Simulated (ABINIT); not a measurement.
### Sr (Strontium): phonons by linear response

It takes space group Fm-3m (No. 225, cubic). Conventional cell: a = 5.911 Å, b = 5.911 Å, c = 5.911 Å, α = 90.00°, β = 90.00°, γ = 90.00°. Nearest to Sr lie 12 Sr at 4.18 Å.

```xyz
1
Lattice="0.0000 2.9556 2.9556 2.9556 0.0000 2.9556 2.9556 2.9556 0.0000" Properties=species:S:1:pos:R:3 pbc="T T T"
Sr    0.0000    0.0000    0.0000
```

* method: DFT PBEsol, scalar-relativistic, plane waves, PseudoDojo norm-conserving pseudopotentials
* program: ABINIT 10.8.3
* settings of one run: cutoff 28 Ha, 8×8×8 k-mesh, nonlocal form Legendre, Gaussian occupations, smearing width 0.001 Ha, tolvrs 1.00e-10, 4×4×4 q-mesh
* notes: The program’s warnings: ASR/=0 not allowed with q/=0 => ASR reset to 0 locally 
. These are harmonic frequencies at zero temperature: anharmonic shifts and linewidths and thermal expansion are left out.
* space group after relaxation: Fm-3m
* volume per atom: 51.6 Å³
* gap on the k-mesh: 0.0229 eV
* q mesh: 4×4×4
* lowest mode on the q mesh (acoustic ones at the zone centre apart): 35.4 cm⁻¹
* zero-point energy per atom: 13.4 meV
* heat capacity at 300 K: 24.7 J/(mol atoms K)
* vibrational entropy at 300 K: 52.8 J/(mol atoms K)
* imaginary modes on the q mesh: none

Sr (Strontium) is dynamically stable on the 4×4×4 mesh; its spectrum reaches 109 cm⁻¹. The base run prints -0.30 GPa, mostly the error of a finite basis; the relaxation, with a smoothed and higher cutoff, had brought the cell to rest.

Measured cost of this study's runs, whether or not they are used above (ABINIT, PBEsol, Sr, 1 atom), on shared hosts:

| run | k-mesh | cutoff | q-mesh | hardware | wall time |
| --- | --- | --- | --- | --- | --- |
| single point | 6×6×6 | 28 Ha | – | 4 MPI ranks of Arm Neoverse V2 | 3.7 s |
| relax cell and atoms | 8×8×8 | 35 Ha | – | 4 MPI ranks of Arm Neoverse V2 | 35 s |
| single point | 8×8×8 | 28 Ha | – | 4 MPI ranks of Arm Neoverse V2 | 7.2 s |
| zone-centre linear response | 8×8×8 | 28 Ha | – | 4 MPI ranks of Arm Neoverse V2 | 15 s |
| phonons by linear response | 8×8×8 | 28 Ha | 4×4×4 | 4 MPI ranks of Arm Neoverse V2 | 19 min |
| phonon dispersion | 8×8×8 | 28 Ha | 4×4×4 | 1 thread of Arm Neoverse V2 | 0.53 s |
| phonon density of states | 8×8×8 | 28 Ha | 4×4×4 | 1 thread of Arm Neoverse V2 | 0.55 s |

Each time is that of one step. Some steps read the files of earlier runs, which need not all be listed here.

[Host names and launcher messages were left out of these logs when they were recorded.]

[Logs are printed without paths, hosts, clocks, repeated set-up lines and the standing remarks that a program may print on its own settings, such as how far it seeks lower states.]

[Hosts, paths, dates, database ids (printed as entryN), source tags and the programs' standing remarks are cut or masked in the printed files.]
